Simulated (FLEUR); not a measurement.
# Collinear magnetic orders of Mn3GaC with FLEUR, part 2 of 4

Aim: find out whether Mn3GaC carries moments, and which collinear order costs least.

FLEUR MaX-R8.1; PBE; all-electron FLAPW, Dirac cores, scalar-relativistic bands.

So far. Step 2 (Order 1, typed as ferro +++): After 38 cycles the largest moment stands at 2.00 μB.

**3. Run 2 (antiferro q=(0,0,1/2) +-+-+-)**

An opposed order shows whether neighbours prefer unlike signs.

The cell is doubled to 10 atoms to hold this order. The mesh is halved along the doubled vector, so that both cells sample the same points. The k list default-1 (kpts.xml, not shown) is a Γ-centred 8×8×4 mesh.

inp.xml

```
<?xml version="1.0" encoding="UTF-8" standalone="no"?>
<fleurInput fleurInputVersion="0.39">
   <comment>
      Mn3GaC
   </comment>
   <calculationSetup>
      <cutoffs Kmax="4.4" Gmax="13.2" GmaxXC="13.2" numbands="0"/>
      <scfLoop itmax="90" minDistance="0.00002" maxIterBroyd="15" imix="Anderson" alpha="0.05" precondParam="0.0" spinf="2.0" sdNocoIR="T"/>
      <coreElectrons ctail="T" frcor="F" kcrel="0" coretail_lmax="0"/>
      <xcFunctional name="pbe" relativisticCorrections="F"/>
      <magnetism jspins="2"/>
      <soc l_soc="F" theta="0.0" phi="0.0" spav="F"/>
      <expertModes spex="0" secvar="F"/>
      <geometryOptimization l_f="F" forcealpha="1.0" forcemix="BFGS" epsdisp="0.00001" epsforce="0.00001"/>
      <ldaU l_linMix="F" mixParam="0.05" spinf="1.0"/>
   </calculationSetup>
   <cell>
      <bzIntegration valenceElectrons="124.0" mode="hist" fermiSmearingEnergy="0.00183747">
         <kPointListSelection listName="default-1"/>
         <xi:include xmlns:xi="http://www.w3.org/2001/XInclude" href="kpts.xml"> </xi:include>
      </bzIntegration>
      <xi:include xmlns:xi="http://www.w3.org/2001/XInclude" href="sym.xml"> </xi:include>
      <bulkLattice scale="1.0">
         <bravaisMatrix>
            <row-1>    7.3623729814415997     0.0000000000000000     0.0000000000000000</row-1>
            <row-2>    0.0000000000000000     7.3623729814415997     0.0000000000000000</row-2>
            <row-3>    0.0000000000000000     0.0000000000000000    14.7247459628831994</row-3>
         </bravaisMatrix>
      </bulkLattice>
   </cell>
   <atomSpecies>
      <species name="Manganese 3.502" element="Mn" atomicNumber="25">
         <mtSphere radius="2.29" gridPoints="757" logIncrement="0.016"/>
         <atomicCutoffs lmax="8" lnonsphr="6"/>
         <electronConfig flipSpins="F">
            <coreConfig>(1s1/2) (2s1/2) (2p1/2) (2p3/2)</coreConfig>
            <valenceConfig>(3s1/2) (3p1/2) (3p3/2) (4s1/2) (3d3/2) (3d5/2)</valenceConfig>
            <stateOccupation state="(3d3/2)" spinUp="1.251" spinDown="0.749"/>
            <stateOccupation state="(3d5/2)" spinUp="3.0" spinDown="0.0"/>
         </electronConfig>
         <energyParameters s="4" p="4" d="3" f="4"/>
         <lo type="SCLO" l="0" n="3" eDeriv="0"/>
         <lo type="SCLO" l="1" n="3" eDeriv="0"/>
      </species>
      <species name="Manganese -3.502" element="Mn" atomicNumber="25">
         <mtSphere radius="2.29" gridPoints="757" logIncrement="0.016"/>
         <atomicCutoffs lmax="8" lnonsphr="6"/>
         <electronConfig flipSpins="F">
            <coreConfig>(1s1/2) (2s1/2) (2p1/2) (2p3/2)</coreConfig>
            <valenceConfig>(3s1/2) (3p1/2) (3p3/2) (4s1/2) (3d3/2) (3d5/2)</valenceConfig>
            <stateOccupation state="(3d3/2)" spinUp="0.749" spinDown="1.251"/>
            <stateOccupation state="(3d5/2)" spinUp="0.0" spinDown="3.0"/>
         </electronConfig>
         <energyParameters s="4" p="4" d="3" f="4"/>
         <lo type="SCLO" l="0" n="3" eDeriv="0"/>
         <lo type="SCLO" l="1" n="3" eDeriv="0"/>
      </species>
      <species name="Gallium (Ga)" element="Ga" atomicNumber="31">
         <mtSphere radius="2.78" gridPoints="919" logIncrement="0.014"/>
         <atomicCutoffs lmax="10" lnonsphr="8"/>
         <electronConfig flipSpins="F">
            <coreConfig>(1s1/2) (2s1/2) (2p1/2) (2p3/2) (3s1/2) (3p1/2) (3p3/2)</coreConfig>
            <valenceConfig>(4s1/2) (3d3/2) (3d5/2) (4p1/2) (4p3/2)</valenceConfig>
            <stateOccupation state="(4p1/2)" spinUp="0.166667" spinDown="0.166667"/>
            <stateOccupation state="(4p3/2)" spinUp="0.333333" spinDown="0.333333"/>
         </electronConfig>
         <energyParameters s="4" p="4" d="3" f="4"/>
      </species>
      <species name="Carbon (C)" element="C" atomicNumber="6">
         <mtSphere radius="1.3" gridPoints="431" logIncrement="0.024"/>
         <atomicCutoffs lmax="6" lnonsphr="4"/>
         <electronConfig flipSpins="F">
            <coreConfig>(1s1/2)</coreConfig>
            <valenceConfig>(2s1/2) (2p1/2) (2p3/2)</valenceConfig>
            <stateOccupation state="(2p1/2)" spinUp="0.333333" spinDown="0.333333"/>
            <stateOccupation state="(2p3/2)" spinUp="0.666667" spinDown="0.666667"/>
         </electronConfig>
         <energyParameters s="2" p="2" d="3" f="4"/>
      </species>
   </atomSpecies>
   <atomGroups>
      <atomGroup species="Manganese 3.502">
         <relPos label="                   1">.0000000000 1.000/2.000 1.000/4.000</relPos>
         <relPos label="                   3">1.000/2.000 .0000000000 1.000/4.000</relPos>
         <force calculate="T" relaxXYZ="TTT"/>
      </atomGroup>
      <atomGroup species="Manganese -3.502">
         <relPos label="                   2">.0000000000 1.000/2.000 -1.000/4.000</relPos>
         <relPos label="                   4">1.000/2.000 .0000000000 -1.000/4.000</relPos>
         <force calculate="T" relaxXYZ="TTT"/>
      </atomGroup>
      <atomGroup species="Manganese 3.502">
         <relPos label="                   5">1.000/2.000 1.000/2.000 .0000000000</relPos>
         <force calculate="T" relaxXYZ="TTT"/>
      </atomGroup>
      <atomGroup species="Manganese -3.502">
         <relPos label="                   6">1.000/2.000 1.000/2.000 1.000/2.000</relPos>
         <force calculate="T" relaxXYZ="TTT"/>
      </atomGroup>
      <atomGroup species="Gallium (Ga)">
         <relPos label="                   7">.0000000000 .0000000000 .0000000000</relPos>
         <force calculate="T" relaxXYZ="TTT"/>
      </atomGroup>
      <atomGroup species="Gallium (Ga)">
         <relPos label="                   8">.0000000000 .0000000000 1.000/2.000</relPos>
         <force calculate="T" relaxXYZ="TTT"/>
      </atomGroup>
      <atomGroup species="Carbon (C)">
         <relPos label="                   9">1.000/2.000 1.000/2.000 1.000/4.000</relPos>
         <force calculate="T" relaxXYZ="TTT"/>
      </atomGroup>
      <atomGroup species="Carbon (C)">
         <relPos label="                  10">1.000/2.000 1.000/2.000 -1.000/4.000</relPos>
         <force calculate="T" relaxXYZ="TTT"/>
      </atomGroup>
   </atomGroups>
   <output dos="F" band="F" slice="F">
      <bandDOS minEnergy="-.5*Htr" maxEnergy="0.5*Htr" sigma="0.015" storeEVData="T"/>
      <plotting iplot="0" polar="F">
         <plot TwoD="T" vec1="  1.0  0.0  0.0" vec2="  0.0  1.0  0.0" vec3="  0.0  0.0  1.0" zero="  0.0  0.0  0.0" file="plot"/>
      </plotting>
      <moessbauerParams electricFieldGradient="F" isomerShift="F" coreHyperfine="F" valenceHyperfine="F"/>
   </output>
</fleurInput>
```

crystal.txt

```
Mn3GaC
&input film=F cartesian=F /
3.89600000000  0.00000000000  0.00000000000
0.00000000000  3.89600000000  0.00000000000
0.00000000000  0.00000000000  7.79200000000
1.8897261246
1.0 1.0 1.0

10
25 0.00000000000  0.50000000000  0.25000000000 : 3.502
25 0.00000000000  0.50000000000  0.75000000000 : -3.502
25 0.50000000000  0.00000000000  0.25000000000 : 3.502
25 0.50000000000  0.00000000000  0.75000000000 : -3.502
25 0.50000000000  0.50000000000  0.00000000000 : 3.502
25 0.50000000000  0.50000000000  0.50000000000 : -3.502
31 0.00000000000  0.00000000000  0.00000000000
31 0.00000000000  0.00000000000  0.50000000000
6 0.50000000000  0.50000000000  0.25000000000
6 0.50000000000  0.50000000000  0.75000000000

&kpt div1=8 div2=8 div3=4 gamma=T /
```

Run with:

```console
$ OMP_NUM_THREADS=1 inpgen -f crystal.txt > inpgen.log  # inp.xml is then edited as shown
$ OMP_NUM_THREADS=1 mpirun -n 8 fleur_MPI > fleur.log
```

The log of the run:

```text
[banner, memory and clock lines left out]
Welcome to FLEUR        (www.flapw.de)
      MaX-Release 8.1          (www.max-centre.eu)

 ========== k-point set info ==========
 Selected k-point list: default-1
 k-point list type: mesh
 0 x 0 x 0
 Number of k points: 48

 [... set-up left out ...]
 Iteration:     1   Distance:      22.62438571 me/bohr^3
 Iteration:     2   Distance:      18.89879504 me/bohr^3
 Iteration:     3   Distance:      10.73544043 me/bohr^3
 Iteration:     4   Distance:      10.32017216 me/bohr^3
 Iteration:     5   Distance:       9.60186853 me/bohr^3
 Iteration:     6   Distance:       6.29565463 me/bohr^3
 Iteration:     7   Distance:       5.90000557 me/bohr^3
 Iteration:     8   Distance:       3.44798209 me/bohr^3
[... lines left out ...]
 Iteration:    15   Distance:       1.50384632 me/bohr^3
 Iteration:    16   Distance:       1.52904462 me/bohr^3
 Iteration:    17   Distance:       1.53195879 me/bohr^3
 Iteration:    18   Distance:       1.53409242 me/bohr^3
 Iteration:    19   Distance:       1.53537816 me/bohr^3
 Iteration:    20   Distance:       1.45681592 me/bohr^3

--- out.xml (last complete iteration) ---
<iteration numberForCurrentRun="   20" overallNumber="   20">
         [... left out ...]
         <bandgap value="0.0016603356" units="eV"/>
         <sumValenceSingleParticleEnergies value="-62.6344238973" units="Htr"/>
         <FermiEnergy value="0.4363770534" units="Htr"/>
         [... left out ...]
         <magneticMomentsInMTSpheres units="muBohr">
            <globalMagMoment atomType="1" vec="0.00000   0.00000   2.15973"/>
            <globalMagMoment atomType="2" vec="0.00000   0.00000  -2.15939"/>
            <globalMagMoment atomType="3" vec="0.00000   0.00000   2.25078"/>
            <globalMagMoment atomType="4" vec="0.00000   0.00000  -2.25124"/>
            <globalMagMoment atomType="5" vec="0.00000   0.00000  -0.04347"/>
            <globalMagMoment atomType="6" vec="0.00000   0.00000   0.04353"/>
            <globalMagMoment atomType="7" vec="0.00000   0.00000  -0.07323"/>
            <globalMagMoment atomType="8" vec="0.00000   0.00000   0.07323"/>
         </magneticMomentsInMTSpheres>
         [... left out ...]
         <totalEnergy value="   -10916.4003176052" units="Htr">
            <sumOfEigenvalues value="    -6272.7061434442">
               <coreElectrons value="-6210.0717195469"/>
               <valenceElectrons value="-62.6344238973"/>
            </sumOfEigenvalues>
         [... left out ...]
            <freeEnergy value="-10916.4038767672"/>
            <extrapolationTo0K value="-10916.4020971862"/>
         </totalEnergy>
         <densityConvergence units="me/bohr^3">
            <chargeDensity spin="1" distance="0.7580365774"/>
            <chargeDensity spin="2" distance="0.7383020499"/>
            <overallChargeDensity distance="0.3422077056"/>
            <spinDensity distance="1.4568159203"/>
         </densityConvergence>
      </iteration>
```

Wall time 11 min (8 MPI ranks of Intel Xeon Platinum 8488C (Sapphire Rapids), shared host); peak memory 1.6 GiB.

The run was cut off at its time limit.

After 20 cycles the density distance stands at 1.5 me/bohr³, above the threshold of 2e-05.

**4. Order 3, typed as antiferro q=(0,1/2,1/2) +-+-+-**

An opposed order shows whether neighbours prefer unlike signs.

The cell is doubled to 10 atoms to hold this order. The mesh is halved along the doubled vector, so that both cells sample the same points. The k list default-1 (kpts.xml, not shown) is a Γ-centred 8×4×8 mesh.

inp.xml: that of step 3 with these lines changed.

```diff
@@ -25,4 +25,4 @@
             <row-1>    7.3623729814415997     0.0000000000000000     0.0000000000000000</row-1>
-            <row-2>    0.0000000000000000     7.3623729814415997     0.0000000000000000</row-2>
-            <row-3>    0.0000000000000000     0.0000000000000000    14.7247459628831994</row-3>
+            <row-2>    0.0000000000000000    14.7247459628831994     0.0000000000000000</row-2>
+            <row-3>    0.0000000000000000     7.3623729814415997     7.3623729814415997</row-3>
          </bravaisMatrix>
@@ -82,4 +82,3 @@
       <atomGroup species="Manganese 3.502">
-         <relPos label="                   1">.0000000000 1.000/2.000 1.000/4.000</relPos>
-         <relPos label="                   3">1.000/2.000 .0000000000 1.000/4.000</relPos>
+         <relPos label="                   1">.0000000000 .0000000000 1.000/2.000</relPos>
          <force calculate="T" relaxXYZ="TTT"/>
@@ -87,4 +86,3 @@
       <atomGroup species="Manganese -3.502">
-         <relPos label="                   2">.0000000000 1.000/2.000 -1.000/4.000</relPos>
-         <relPos label="                   4">1.000/2.000 .0000000000 -1.000/4.000</relPos>
+         <relPos label="                   2">.0000000000 1.000/2.000 1.000/2.000</relPos>
          <force calculate="T" relaxXYZ="TTT"/>
@@ -92,3 +90,3 @@
       <atomGroup species="Manganese 3.502">
-         <relPos label="                   5">1.000/2.000 1.000/2.000 .0000000000</relPos>
+         <relPos label="                   3">1.000/2.000 -1.000/4.000 1.000/2.000</relPos>
          <force calculate="T" relaxXYZ="TTT"/>
@@ -96,3 +94,11 @@
       <atomGroup species="Manganese -3.502">
-         <relPos label="                   6">1.000/2.000 1.000/2.000 1.000/2.000</relPos>
+         <relPos label="                   4">1.000/2.000 1.000/4.000 1.000/2.000</relPos>
+         <force calculate="T" relaxXYZ="TTT"/>
+      </atomGroup>
+      <atomGroup species="Manganese 3.502">
+         <relPos label="                   5">1.000/2.000 1.000/4.000 .0000000000</relPos>
+         <force calculate="T" relaxXYZ="TTT"/>
+      </atomGroup>
+      <atomGroup species="Manganese -3.502">
+         <relPos label="                   6">1.000/2.000 -1.000/4.000 .0000000000</relPos>
          <force calculate="T" relaxXYZ="TTT"/>
@@ -104,3 +110,3 @@
       <atomGroup species="Gallium (Ga)">
-         <relPos label="                   8">.0000000000 .0000000000 1.000/2.000</relPos>
+         <relPos label="                   8">.0000000000 1.000/2.000 .0000000000</relPos>
          <force calculate="T" relaxXYZ="TTT"/>
@@ -108,3 +114,3 @@
       <atomGroup species="Carbon (C)">
-         <relPos label="                   9">1.000/2.000 1.000/2.000 1.000/4.000</relPos>
+         <relPos label="                   9">1.000/2.000 .0000000000 1.000/2.000</relPos>
          <force calculate="T" relaxXYZ="TTT"/>
@@ -112,3 +118,3 @@
       <atomGroup species="Carbon (C)">
-         <relPos label="                  10">1.000/2.000 1.000/2.000 -1.000/4.000</relPos>
+         <relPos label="                  10">1.000/2.000 1.000/2.000 1.000/2.000</relPos>
          <force calculate="T" relaxXYZ="TTT"/>
```

crystal.txt

```
Mn3GaC
&input film=F cartesian=F /
3.89600000000  0.00000000000  0.00000000000
0.00000000000  7.79200000000  0.00000000000
0.00000000000  3.89600000000  3.89600000000
1.8897261246
1.0 1.0 1.0

10
25 0.00000000000  0.00000000000  0.50000000000 : 3.502
25 0.00000000000  0.50000000000  0.50000000000 : -3.502
25 0.50000000000  0.75000000000  0.50000000000 : 3.502
25 0.50000000000  0.25000000000  0.50000000000 : -3.502
25 0.50000000000  0.25000000000  0.00000000000 : 3.502
25 0.50000000000  0.75000000000  0.00000000000 : -3.502
31 0.00000000000  0.00000000000  0.00000000000
31 0.00000000000  0.50000000000  0.00000000000
6 0.50000000000  0.00000000000  0.50000000000
6 0.50000000000  0.50000000000  0.50000000000

&kpt div1=8 div2=4 div3=8 gamma=T /
```

The log of the run:

```text
[banner, memory and clock lines left out]
Welcome to FLEUR        (www.flapw.de)
      MaX-Release 8.1          (www.max-centre.eu)

 ========== k-point set info ==========
 Selected k-point list: default-1
 k-point list type: mesh
 0 x 0 x 0
 Number of k points: 96

 [... set-up left out ...]
 Iteration:     1   Distance:      22.65927508 me/bohr^3
 Iteration:     2   Distance:      19.06773299 me/bohr^3
 Iteration:     3   Distance:      11.69939140 me/bohr^3
 Iteration:     4   Distance:      11.29784492 me/bohr^3
 Iteration:     5   Distance:       8.28546196 me/bohr^3
[...]
<globalMagMoment atomType="3" vec="0.00000   0.00000   2.14401"/>
            <globalMagMoment atomType="4" vec="0.00000   0.00000  -2.14401"/>
            <globalMagMoment atomType="5" vec="0.00000   0.00000   2.14401"/>
            <globalMagMoment atomType="6" vec="0.00000   0.00000  -2.14401"/>
            <globalMagMoment atomType="7" vec="0.00000   0.00000   0.00885"/>
            <globalMagMoment atomType="8" vec="0.00000   0.00000  -0.00884"/>
            <globalMagMoment atomType="9" vec="0.00000   0.00000  -0.03013"/>
            <globalMagMoment atomType="10" vec="0.00000   0.00000   0.03013"/>
         </magneticMomentsInMTSpheres>
[... rest left out ...]
```

Wall time 11 min (8 MPI ranks); peak memory 2.5 GiB.

The run was cut off at its time limit.

After 9 cycles the density distance stands at 2.2 me/bohr³, still falling.

(Part 2 of 4 ends here.)

[Logs and program files are shortened in this print: banners, set-up blocks, solver, clock and traceback lines can be left out without a mark of their own.]

[Logs are printed without paths, hosts, clocks, repeated set-up lines and the standing remarks that a program may print on its own settings, such as how far it seeks lower states.]

[Hosts, paths, dates, database ids (printed as entryN), source tags and the programs' standing remarks are cut or masked in the printed files.]

[Where a cell is said to come from a database of computed structures, the database is the Materials Project.]
